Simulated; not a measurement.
# Functionals, potentials and the resistivity of CaSn (Cmcm), part 2 of 4

Each step names its level of theory.

So far. Step 2 (Tight relaxation): The largest force is now 1.3e-4 eV/Å and the largest stress component 0.0028 GPa. Step 3 (Tight relaxation (LDA, PAW)): The largest force is now 3.7e-4 eV/Å and the largest stress component 0.0017 GPa, small enough for phonons.

## (4) Resistivity: LDA at its own relaxed cell

Level of this step: DFT LDA, scalar-relativistic, plane waves, PAW.

The functional sets the lattice constant, the bands and the force constants.

input.yaml reads:

```yaml
crystal:
  lattice:
    - [2.3281323766, -5.6365173465, 0.0]
    - [2.3281323766, 5.6365173465, 0.0]
    - [0.0, 0.0, 4.2868180878]
  atoms:
    - { symbol: Ca, position: [0.1342666062, 0.8657333938, 0.25] }
    - { symbol: Ca, position: [0.8657333938, 0.1342666062, 0.75] }
    - { symbol: Sn, position: [0.4146248242, 0.5853751758, 0.25] }
    - { symbol: Sn, position: [0.5853751758, 0.4146248242, 0.75] }
kpoints:
  mp_grid: { grid: [4, 4, 4] }
hamiltonian:
  xc: lda
scf:
  occupations: { method: methfessel_paxton, width: 0.2 }
output:
  eigenvalues: true
phonons:
  method: dfpt
  qmesh: [2, 2, 2]
  temperatures: { t_max: 1000, t_step: 50 }
  qpath:
    path:
      - [[0.0, 0.0, 0.0], [-0.5, 0.5, 0.0], [-0.29265144, 0.70734856, 0.0]]
      - [[0.29265144, 0.29265144, 0.0], [0.0, 0.0, 0.0], [0.0, 0.0, 0.5], [0.29265144, 0.29265144, 0.5]]
      - [[-0.29265144, 0.70734856, 0.5], [-0.5, 0.5, 0.5], [-0.5, 0.5, 0.0]]
      - [[0.0, 0.0, 0.0], [0.0, 0.5, 0.0], [0.0, 0.5, 0.5], [0.0, 0.0, 0.5], [-0.5, 0.5, 0.5]]
    npoints: 10
  electrical_resistivity:
    mesh: [8, 8, 8]
    temperatures: [20.0, 50.0, 80.0, 100.0, 150.0, 200.0, 273.0, 300.0, 400.0, 500.0, 600.0, 800.0]
  superconductivity: { mesh: [8, 8, 8], eliashberg_equations: false }
  electron_occupations: "off"
```

Launch:

```sh
$ dft run input.yaml --threads 4 --pin off --max-ram 16384MiB --backend cpu --events-out ev --progress --plain --runs-dir out
```

Numbers of over 12 decimals in the logs are rounded to 6 here.

The log of the run:

```text
Warning: phonons: the dynamical matrix that this run interpolates holds no multipole term above the dipole-dipole one, and a site of this crystal is no centre of inversion, so its interpolated transverse optical and acoustic branches and sound speeds can stay off near Gamma, and the density of states and the thermodynamics with them. What a run solves at a wave vector of phonons.qpoints, Gamma apart, where the deck admits one, is free of this, and under fd what a larger phonons.supercell samples
[...]
Crystal: 4 atoms, lattice volume = 112.508 Å³
Basis set: ecut = 420 eV, 2219 PW (Γ), exchange–correlation on 90×90×60 points (8 copies of the dense FFT grid, shifted against one another)
Bands: 29, of which v1, the nominal top of the filled ones, is band 24 counted from 1 (23 counted from 0)
Symmetry: 8 space group operations
k-points: 21 of 64
[...]
SCF iter   1: F=—  HF=-15307.182201 eV  |F-HF|=—  |Δ(HF+E_count)|=         —  Δρ=5.97e-3  dr2=1.96e-2  ethr=1.77e-3  ⟨swp⟩=9.4  Hψ=3264  notcnv=0
[...]
SCF iter  10: F=-15307.175730 eV  HF=-15307.175730 eV  |F-HF|=9.09e-12  |Δ(HF+E_count)|=  1.09e-11  S|Δr|=    0.00e0  Δρ=7.08e-8  dr2=7.67e-12  ethr=1.00e-12  ⟨swp⟩=7.6  Hψ=3124  notcnv=0
SCF 1 converged in 10 iterations: F = -15307.175730 eV  dr2 = 7.67e-12
[...]
iter 1 solved again at ethr=4.39e-8 eV; its pass at ethr=3.10e-3 eV (dr2=2.11e-5 eV) is discarded
SCF iter   1: F=—  HF=-15307.175729 eV  |F-HF|=—  |Δ(HF+E_count)|=         —  Δρ=2.04e-7  dr2=7.72e-11  ethr=4.39e-8  ⟨swp⟩=4.2  Hψ=5306  notcnv=0
eigensolver tolerance schedule: the retry pair's looser diagonalisation over-reported the residual by 273144.15 of it (diagonalisation noise at an unbounded share of the residual, at the tolerance the schedule requests for it); recorded, not acted on — ethr = c·dr2/N_el stays at c = 1.0e-1
[...]
SCF iter   2: F=—  HF=-15307.175730 eV  |F-HF|=—  |Δ(HF+E_count)|=   1.47e-6  S|Δr|=    0.00e0  Δρ=1.05e-7  dr2=1.52e-11  ethr=1.00e-12  ⟨swp⟩=3.6  Hψ=1641  notcnv=0
SCF iter   3: F=-15307.175730 eV  HF=-15307.175730 eV  |F-HF|=5.46e-12  |Δ(HF+E_count)|=  7.28e-12  S|Δr|=    0.00e0  Δρ=7.22e-8  dr2=7.42e-12  ethr=1.00e-12  ⟨swp⟩=5.0  Hψ=1486  notcnv=0
SCF 2 converged in 3 iterations: F = -15307.175730 eV  dr2 = 7.42e-12
phonons: the bands overlap, so this run is a metal and interpolates without the dipole-dipole term. If the crystal is really an insulator or semiconductor, its LO-TO splitting is missing
NSCF: frozen V_eff on 21 k-points
WARN: eigensolver did not converge in 3 slots of this pass, the one above among them; of largest residual over every band (k=2): 1 band(s) unlocked (lowest unlocked band 28, counted from 0; max residual 5.04e-5 eV among the unlocked bands, 5.04e-5 eV over every band); of lowest unlocked band (k=2): band 28
[...]
DFPT response loops at q = (0, 0, 0) (fractional): preconditioner auto → Kerker (q_TF=auto, 2.367 Å⁻¹) (partly filled bands, converged f_vac=0.000); β = 1.00, the filter's whole step (`scf.mixing.beta` (0.50) is not read by the response loops under this deck's `scf.mixing.preconditioner`; to damp them name `kerker` or `kerker_dos`, under which they read `scf.mixing.beta`, and type it under 1.00, their step now; both keys bind the ground state too); Broyden in place of MSR1
[...]
SCF iter   1: F=—  HF=-15307.182201 eV  |F-HF|=—  |Δ(HF+E_count)|=         —  Δρ=5.97e-3  dr2=1.96e-2  ethr=1.77e-3  ⟨swp⟩=9.4  Hψ=3264  notcnv=0
[...]
SCF iter  10: F=-15307.175730 eV  HF=-15307.175730 eV  |F-HF|=5.46e-12  |Δ(HF+E_count)|=  1.09e-11  S|Δr|=    0.00e0  Δρ=7.08e-8  dr2=7.61e-12  ethr=1.00e-12  ⟨swp⟩=3.9  Hψ=1443  notcnv=0
SCF 3 converged in 10 iterations: F = -15307.175730 eV  dr2 = 7.61e-12
[...]
SCF converged after 10 iterations
Stability not checked: this state was not tested for a lower state beside it, because cold or Methfessel-Paxton smearing, or corrected tetrahedra, fill the levels in a way that the test cannot read (fill_not_monotonic; see scf.lower_state_search)
Free energy (F): -15307.175730 eV
[...]
Internal energy: -15307.173910 eV  (E = F + TS)
E sigma→0 (E₀):  -15307.175275 eV
Entropy (-TS):   -0.001820 eV (-0.455 meV/atom)
Fermi energy:    9.002049 eV
[...]
--- Band table (eV; the first three rows and the last of 21) ---
  k-point 0: bands = [... 20 lower, 6.3834, 7.4985, 7.8641, 9.0667, 9.6809, 9.9020, 11.0679, 11.9435, ... 1 higher]
  k-point 1: bands = [... 20 lower, 6.0682, 6.7685, 7.5992, 8.9120, 9.2481, 10.0050, 10.7863, 11.0080, ... 1 higher]
  k-point 2: bands = [... 20 lower, 6.5282, 6.5282, 8.0233, 8.0233, 8.5817, 8.5817, 11.6496, 11.6496, ... 1 higher]
  k-point 20: bands = [... 20 lower, 5.3134, 5.3134, 8.2541, 8.2541, 9.8940, 9.8940, 11.5323, 11.5323, ... 1 higher]
--- Phonons (Γ-DFPT): 6 representative perturbations + reference (Σ response iterations 24) ---
  ASR residual: 8.632e-5 → 0.000e0 eV/Å²; symmetrization residual: 1.988e-7 eV/Å²
  ASR residual per site (eV/Å²): 1.26e-5 1.26e-5 8.63e-5 8.63e-5
  Γ frequencies (cm⁻¹): 0.00 0.00 0.00 49.05 124.90 134.53 150.08 152.91 167.59 169.74 177.88 178.77
--- Phonons (arbitrary-q DFPT): 6 irreducible q on the 2×2×2 mesh ---
  q = [0.0000, 0.0000, 0.0000] (star 1, of the zone-centre solve; hermiticity 6.34e-8, symmetrization 1.15e-12): -0.00 -0.00 0.00 49.05 124.90 134.53 150.08 152.91 167.59 169.74 177.88 178.77
  q = [0.0000, 0.0000, -0.5000] (star 1, 6 solved perturbations on 21 of 64 k-point pairs; hermiticity 1.35e-7, symmetrization 2.87e-13): 75.65 75.65 84.28 84.28 116.56 116.56 155.60 155.60 161.19 161.19 176.75 176.75
[...]
sum rule: each row above includes the acoustic sum rule's correction from the zone centre's row sums; it moved no ω² by more than (0.44 cm⁻¹)²
  mesh force constants: q→R imaginary residual 7.44e-18; ASR residual 8.632e-5 → 0.000e0 eV/Å²; symmetrization residual 8.882e-16 eV/Å²
  interpolated dispersion: 114 rows × 12 modes
  density of states and harmonic sums: on the 14×14×14 q-mesh, interpolated from the force constants of a 2×2×2 supercell (no non-analytic term)
  largest difference from the sums on the solved wave vectors: F 9.13e-2 eV, S 1.24e-4 and C_V 3.22e-5 eV/K
  zero-point energy: 0.093452 eV/cell   skipped modes (ω ≤ 0): 3   left out of the sums: 9.11e-5 of the cell's modes: C_V's classical limit lies that fraction below 3 k_B per atom; for a crystal, a wire or a layer, F and S can be off by more, and a phonons.interpolated_qmesh denser along its periods is the remedy for the sampling
--- Electrical resistivity: potentials and phonons of a 2×2×2 supercell ---
  scattering by harmonic phonons alone, with no dipole-dipole term; scattering by other electrons, impurities, surfaces and spin disorder is left out, and so is spin–orbit coupling
  the resistivity is that of a variational response, whose dependence on the energy is improved iteratively
  at the Fermi level of each mesh (of a tensor a third of its trace):
           mesh   spin    states/(eV spin)  plasma energy (eV)         λ      λ_tr    ħω_log (meV)
          8×8×8                     1.0723              3.1103    0.3515    0.3471          11.332
          4×4×4                     0.8999              2.8320    0.3108    0.3152          11.291
  resistivity on the deck's mesh, µΩ·cm:
     T (K)       trace/3  mesh converged            xx            yy            zz    lowest order   relaxation time
     20.00     2.9189e-1              no     2.4723e-1     4.3648e-1     1.9195e-1       4.2750e-1         3.1791e-1
     50.00      3.8314e0              no      3.4803e0      5.5704e0      2.4434e0        4.3086e0          3.8566e0
     80.00      9.1510e0              no      8.2209e0      1.3238e1      5.9941e0        9.6930e0          9.0753e0
    100.00      1.2850e1              no      1.1477e1      1.8571e1      8.5024e0        1.3372e1          1.2703e1
    150.00      2.1756e1              no      1.9270e1      3.1417e1      1.4581e1        2.2293e1          2.1447e1
    200.00      3.0081e1              no      2.6505e1      4.3448e1      2.0289e1        3.0829e1          2.9624e1
    273.00      4.1489e1              no      3.6289e1      6.0015e1      2.8163e1        4.2854e1          4.0814e1
    300.00      4.5525e1              no      3.9702e1      6.5915e1      3.0958e1        4.7215e1          4.4768e1
    400.00      5.9871e1              no      5.1589e1      8.7100e1      4.0925e1        6.3125e1          5.8798e1
    500.00      7.3573e1              no      6.2616e1      1.0765e2      5.0457e1        7.8798e1          7.2164e1
    600.00      8.6882e1              no      7.3066e1      1.2787e2      5.9715e1        9.4349e1          8.5123e1
    800.00      1.1294e2              no      9.2954e1      1.6804e2      7.7834e1        1.2535e2          1.1042e2
  mean free path at 20 K (of a tensor a third of its trace): 1324 nm by what each carries, 977 by the Fermi surface alone
  Hall coefficient in a weak field at 20 K (a third of the trace): -3.908e-11 m³/C (how far it moves between the two finest meshes is not known); by each state's relaxation time: -2.843e-11 m³/C; by a constant relaxation time: -2.324e-11 m³/C
[...]
the resistivity times a path that all electrons share, by the Fermi surface of the deck's mesh alone (a third of the trace): 2.750e-15 Ω·m²
  not converged in the mesh (λ; λ_tr; the resistivity at 20 K by 86.73 %; the resistivity at 50 K by 110.86 %; the resistivity at 80 K by 111.73 %; the resistivity at 100 K by 110.17 %; the resistivity at 150 K by 106.76 %; the resistivity at 200 K by 102.73 %; the resistivity at 273 K by 100.49 %; the resistivity at 300 K by 99.39 %; the resistivity at 400 K by 98.11 %; the resistivity at 500 K by 96.20 %; the resis [...]
  vibrations of 8 cells: unjudged by the run; compare a larger repeat
  the changes of the potential over all sites missed a rigid shift's by 0.00 % (the site terms' by 0.06 %)
  between the force constants' wavevectors the phonons are obtained by Fourier interpolation alone: phonons.electron_occupations is off
--- Superconductivity: potentials and phonons of a 2×2×2 supercell ---
  pairing by harmonic phonons, in the closed forms alone; spin fluctuations are left out, and so is spin–orbit coupling
           mesh         λ    ħω_log (meV)  μ* declared at (meV)
          8×8×8    0.3515          11.332               14.196
          4×4×4    0.3108          11.291               13.981
  λ by the species' shares of the modes' patterns: Ca 0.1264, Sn 0.2251
  transition temperature on the deck's mesh (K), isotropic and anisotropic, restricted to the Fermi surface (FSR) and over the full bandwidth (FBW), and the last with the density of states resolved in a narrower window:
        μ*   McMillan   Allen–Dynes      iso. FSR      iso. FBW    aniso. FSR    aniso. FBW  narrow window
      0.08      0.434         0.440             -             -             -             -              -
      0.10      0.241         0.245             -             -             -             -              -
      0.12      0.117         0.118             -             -             -             -              -
      0.13      0.076         0.077             -             -             -             -              -
      0.14      0.047         0.047             -             -             -             -              -
      0.16      0.014         0.014             -             -             -             -              -
      0.20      0.000         0.000             -             -             -             -              -
  not judged without the Eliashberg equations: between neighbouring meshes, the two finest first, λ moves by 11.58 %
  vibrations of 8 cells: unjudged by the run; compare a larger repeat
[...]
```

Wall time 2.5 min (4 threads of Arm Neoverse V2, shared host); peak memory 1.4 GiB.

In the SCF lines HF is the Harris–Foulkes energy and dr2 the Hartree energy of the density residual, in eV; the loop may stop once dr2 is under the threshold and the program's other checks hold. Hψ counts applications of the Hamiltonian.

This step gave:

```
zero point energy                                                              : 0.09345 eV/cell
share of imaginary modes in the plain interpolation between solved wavevectors : 0
highest frequency, solved or plainly interpolated                              : 186.2 cm⁻¹
Debye temperature (second moment)                                              : 249 K
resistivity at 300 K                                                           : 45.52 μΩ cm, mean of the axes
coupling constant λ                                                            : 0.3515
density of states at the Fermi level                                           : 1.072 states/eV a spin and cell
log mean phonon energy ħω_log                                                  : 11.33 meV
transport coupling constant λ_tr                                               : 0.3503, 0.349, 0.342 (xx, yy, zz)
Drude plasma energy                                                            : 3.175, 2.482, 3.575 eV (xx, yy, zz)
resistivity times mean free path                                               : 26.98, 36.06, 19.45 × 10⁻¹⁶ Ω m² (xx, yy, zz)
second-moment phonon energy ħω₂                                                : 14.20 meV
```

Solved on the 2×2×2 mesh alone; all other wavevectors are interpolated. Phonon branches along the path, in cm⁻¹:

| point | branch 1 | branch 2 | branch 3 | branch 4 | branch 9 | branch 10 | branch 11 | branch 12 |
| --- | --- | --- | --- | --- | --- | --- | --- | --- |
| Γ | 0 | 0 | 0 | 49 | 168 | 170 | 178 | 179 |
| halfway | 21 | 27 | 49 | 55 | 163 | 171 | 178 | 180 |
| Y | 29 | 38 | 49 | 79 | 163 | 168 | 178 | 186 |
| halfway | 55 | 55 | 61 | 76 | 164 | 168 | 173 | 182 |
| C0 | 60 | 76 | 83 | 84 | 160 | 167 | 169 | 175 |
| jump to Σ0 | 60 | 76 | 83 | 84 | 160 | 167 | 169 | 175 |
| halfway | 36 | 59 | 69 | 75 | 169 | 169 | 169 | 176 |
| Γ | 0 | 0 | 0 | 49 | 168 | 170 | 178 | 179 |
| halfway | 39 | 56 | 66 | 69 | 165 | 166 | 176 | 179 |
| Z | 76 | 76 | 84 | 84 | 161 | 161 | 177 | 177 |
| halfway | 74 | 74 | 76 | 76 | 163 | 163 | 183 | 183 |
| A0 | 64 | 64 | 73 | 73 | 173 | 173 | 184 | 184 |
| jump to E0 | 64 | 64 | 73 | 73 | 173 | 173 | 184 | 184 |
| halfway | 62 | 62 | 78 | 78 | 175 | 175 | 180 | 180 |
| T | 61 | 61 | 81 | 81 | 164 | 164 | 182 | 182 |
| halfway | 55 | 64 | 66 | 70 | 161 | 176 | 179 | 182 |
| Y | 29 | 38 | 49 | 79 | 163 | 168 | 178 | 186 |
| jump to Γ | 0 | 0 | 0 | 49 | 168 | 170 | 178 | 179 |
| halfway | 36 | 53 | 63 | 70 | 166 | 172 | 172 | 176 |
| S | 52 | 79 | 86 | 91 | 154 | 156 | 171 | 177 |
| halfway | 61 | 71 | 79 | 82 | 165 | 170 | 177 | 183 |
| R | 65 | 65 | 73 | 73 | 173 | 173 | 184 | 184 |
| halfway | 71 | 71 | 78 | 78 | 167 | 167 | 182 | 182 |
| Z | 76 | 76 | 84 | 84 | 161 | 161 | 177 | 177 |
| halfway | 67 | 67 | 83 | 83 | 163 | 163 | 181 | 181 |
| T | 61 | 61 | 81 | 81 | 164 | 164 | 182 | 182 |

The Eliashberg function α²F has structure finer than the step of the table below, so its rows give means over 0.5 meV, whole bins alone (the curve runs from 0.09 to 23.0 meV). Peaks (meV: height): α²F 8.19: 0.225, 9.28: 0.24, 15.58: 0.159, 18.64: 0.227, 20.08: 0.190, 21.16: 0.381, 22.24: 0.365; α²F tr 8.19: 0.221, 9.28: 0.221, 15.58: 0.167, 18.64: 0.262, 20.08: 0.195, 21.16: 0.354, 22.24: 0.366.

Eliashberg function α²F against phonon energy; means over each step:

| phonon energy (meV) | α²F | α²F tr |
| --- | --- | --- |
| 1.0 | 3.4e-5 | 7.9e-6 |
| 1.5 | 2.0e-4 | 9.4e-5 |
| 2.0 | 6.5e-4 | 2.8e-4 |
| 2.5 | 0.00191 | 9.4e-4 |
| 3.0 | 0.00370 | 0.00211 |
| 3.5 | 0.00643 | 0.00412 |
| 4.0 | 0.0108 | 0.00764 |
| 4.5 | 0.0171 | 0.0134 |
| 5.0 | 0.0242 | 0.0208 |
| 5.5 | 0.0308 | 0.0290 |
| 6.0 | 0.0465 | 0.0446 |
| 6.5 | 0.101 | 0.0842 |
| 7.0 | 0.150 | 0.135 |
| 7.5 | 0.172 | 0.168 |
| 8.0 | 0.203 | 0.199 |
| 8.5 | 0.169 | 0.166 |
| 9.0 | 0.163 | 0.158 |
| 9.5 | 0.199 | 0.199 |
| 10.0 | 0.157 | 0.168 |
| 10.5 | 0.0821 | 0.0869 |
| 11.0 | 0.0104 | 0.0114 |
| 11.5 | 1.1e-4 | 1.3e-4 |
| 12.0 | 0 | 0 |
| 12.5 | 0 | 0 |
| 13.0 | 0 | 0 |
| 13.5 | 0.00206 | 0.00219 |
| 14.0 | 0.0361 | 0.0361 |
| 14.5 | 0.0680 | 0.0674 |
| 15.0 | 0.0865 | 0.0890 |
| 15.5 | 0.141 | 0.148 |
| 16.0 | 0.126 | 0.147 |
| 16.5 | 0.0887 | 0.116 |
| 17.0 | 0.0581 | 0.0759 |
| 17.5 | 0.0641 | 0.0715 |
| 18.0 | 0.162 | 0.188 |
| 18.5 | 0.209 | 0.247 |
| 19.0 | 0.155 | 0.170 |
| 19.5 | 0.135 | 0.131 |
| 20.0 | 0.168 | 0.172 |
| 20.5 | 0.143 | 0.147 |
| 21.0 | 0.288 | 0.259 |
| 21.5 | 0.297 | 0.286 |
| 22.0 | 0.302 | 0.293 |
| 22.5 | 0.319 | 0.310 |

Resistivity, by row:

| T (K) | ρ_xx (μΩ cm) | ρ_yy | ρ_zz | ρ by Ziman's lowest order, mean | ρ by relaxation times, mean | within 2 % of the coarser mesh |
| --- | --- | --- | --- | --- | --- | --- |
| 20 | 0.2472 | 0.4365 | 0.1919 | 0.4275 | 0.3179 | no |
| 50 | 3.48 | 5.57 | 2.443 | 4.309 | 3.857 | no |
| 80 | 8.221 | 13.24 | 5.994 | 9.693 | 9.075 | no |
| 100 | 11.48 | 18.57 | 8.502 | 13.37 | 12.7 | no |
| 150 | 19.27 | 31.42 | 14.58 | 22.29 | 21.45 | no |
| 200 | 26.51 | 43.45 | 20.29 | 30.83 | 29.62 | no |
| 273 | 36.29 | 60.02 | 28.16 | 42.85 | 40.81 | no |
| 300 | 39.7 | 65.91 | 30.96 | 47.22 | 44.77 | no |
| 400 | 51.59 | 87.1 | 40.92 | 63.12 | 58.8 | no |
| 500 | 62.62 | 107.6 | 50.46 | 78.8 | 72.16 | no |
| 600 | 73.07 | 127.9 | 59.72 | 94.35 | 85.12 | no |
| 800 | 92.95 | 168 | 77.83 | 125.3 | 110.4 | no |

Some points of the scattering mesh along the symmetry lines, up to three branches each (those of largest λ), at most 39 rows; the frequencies are those of the scattering step, which can differ from the solved and plainly interpolated ones; single rows converge slowly. Mode couplings:

| q1 | q2 | q3 | branch | ħω (meV) | λ_q | half width (meV) |
| --- | --- | --- | --- | --- | --- | --- |
| 0 | 0 | 0.125 | 1 | 2.42 | 0.143 | 0.00282 |
| 0 | 0 | 0.125 | 3 | 4.4 | 0.0386 | 0.00252 |
| 0 | 0 | 0.125 | 4 | 6.89 | 0.254 | 0.0407 |
| -0.5 | 0.5 | 0.25 | 1 | 6.86 | 0.0615 | 0.00976 |
| -0.5 | 0.5 | 0.25 | 2 | 7.9 | 0.0549 | 0.0115 |
| -0.5 | 0.5 | 0.25 | 3 | 8.17 | 0.0546 | 0.0123 |
| 0 | 0.5 | 0 | 1 | 6.43 | 0.0428 | 0.00597 |
| 0 | 0.5 | 0 | 3 | 10.68 | 0.0614 | 0.0236 |
| 0 | 0.5 | 0 | 8 | 18.97 | 0.0631 | 0.0765 |
| 0 | 0.25 | 0.5 | 1 | 8.82 | 0.0391 | 0.0102 |
| 0 | 0.25 | 0.5 | 2 | 8.82 | 0.0391 | 0.0102 |
| 0 | 0.25 | 0.5 | 5 | 14.19 | 0.0196 | 0.0133 |
| -0.5 | 0.5 | 0.5 | 1 | 7.55 | 0.0829 | 0.0159 |
| -0.5 | 0.5 | 0.5 | 2 | 7.55 | 0.0829 | 0.0159 |
| -0.5 | 0.5 | 0.5 | 5 | 16.87 | 0.0254 | 0.0244 |

The Eliashberg function α²F has structure finer than the step of the table below, so its rows give means over 0.5 meV, whole bins alone (the curve runs from 0.09 to 23.0 meV). Peaks (meV: height): α²F 8.19: 0.225, 9.28: 0.24, 15.58: 0.159, 18.64: 0.227, 20.08: 0.190, 21.16: 0.381, 22.24: 0.365; Ca 15.58: 0.067, 18.64: 0.177, 20.08: 0.160, 21.16: 0.326, 22.24: 0.251; Sn 8.19: 0.203, 9.28: 0.218, 15.58: 0.092, 18.64: 0.05, 22.24: 0.113.

Table of Eliashberg function α²F by phonon energy; means over each step:

| phonon energy (meV) | α²F | Ca | Sn |
| --- | --- | --- | --- |
| 0.5 | 0 | 0 | 0 |
| 1.0 | 3.4e-5 | 0 | 3.4e-5 |
| 1.5 | 2.0e-4 | 2.6e-5 | 1.7e-4 |
| 2.0 | 6.5e-4 | 1.5e-4 | 5.2e-4 |
| 2.5 | 0.00191 | 4.4e-4 | 0.00143 |
| 3.0 | 0.00370 | 8.5e-4 | 0.00284 |
| 3.5 | 0.00643 | 0.00142 | 0.00501 |
| 4.0 | 0.0108 | 0.00226 | 0.00853 |
| 4.5 | 0.0171 | 0.00345 | 0.0137 |
| 5.0 | 0.0242 | 0.00460 | 0.0196 |
| 5.5 | 0.0308 | 0.00553 | 0.0253 |
| 6.0 | 0.0465 | 0.00738 | 0.0391 |
| 6.5 | 0.101 | 0.0129 | 0.0880 |
| 7.0 | 0.150 | 0.0171 | 0.133 |
| 7.5 | 0.172 | 0.0178 | 0.154 |
| 8.0 | 0.203 | 0.0202 | 0.182 |
| 8.5 | 0.169 | 0.0155 | 0.153 |
| 9.0 | 0.163 | 0.0138 | 0.150 |
| 9.5 | 0.199 | 0.0155 | 0.184 |
| 10.0 | 0.157 | 0.00779 | 0.149 |
| 10.5 | 0.0821 | 0.00318 | 0.0789 |
| 11.0 | 0.0104 | 5.6e-4 | 0.00981 |
| 11.5 | 1.1e-4 | 1.0e-6 | 1.1e-4 |
| 12.0 | 0 | 0 | 0 |
| 12.5 | 0 | 0 | 0 |
| 13.0 | 0 | 0 | 0 |
| 13.5 | 0.00206 | 8.1e-4 | 0.00122 |
| 14.0 | 0.0361 | 0.0141 | 0.0220 |
| 14.5 | 0.0680 | 0.0262 | 0.0418 |
| 15.0 | 0.0865 | 0.0338 | 0.0527 |
| 15.5 | 0.141 | 0.0588 | 0.0821 |
| 16.0 | 0.126 | 0.0547 | 0.0718 |
| 16.5 | 0.0887 | 0.0426 | 0.0462 |
| 17.0 | 0.0581 | 0.0255 | 0.0326 |
| 17.5 | 0.0641 | 0.0449 | 0.0192 |
| 18.0 | 0.162 | 0.133 | 0.0289 |
| 18.5 | 0.209 | 0.164 | 0.0445 |
| 19.0 | 0.155 | 0.118 | 0.0369 |
| 19.5 | 0.135 | 0.105 | 0.0297 |
| 20.0 | 0.168 | 0.141 | 0.0267 |
| 20.5 | 0.143 | 0.124 | 0.0187 |
| 21.0 | 0.288 | 0.247 | 0.0409 |
| 21.5 | 0.297 | 0.245 | 0.0524 |
| 22.0 | 0.302 | 0.208 | 0.0935 |
| 22.5 | 0.319 | 0.216 | 0.102 |

λ by element:

| share in the modes' patterns | λ |
| --- | --- |
| Ca | 0.1264 |
| Sn | 0.2251 |

λ by pair of elements:

| motions of the sites of | λ |
| --- | --- |
| Ca-Ca | 0.1377 |
| Ca-Sn | -0.11 |
| Sn-Sn | 0.3238 |

(Continued in part 3 of 4.)

[Logs are printed without paths, hosts, clocks, repeated set-up lines and the standing remarks that a program may print on its own settings, such as how far it seeks lower states.]

[Hosts, paths, dates, database ids (printed as entryN), source tags and the programs' standing remarks are cut or masked in the printed files.]
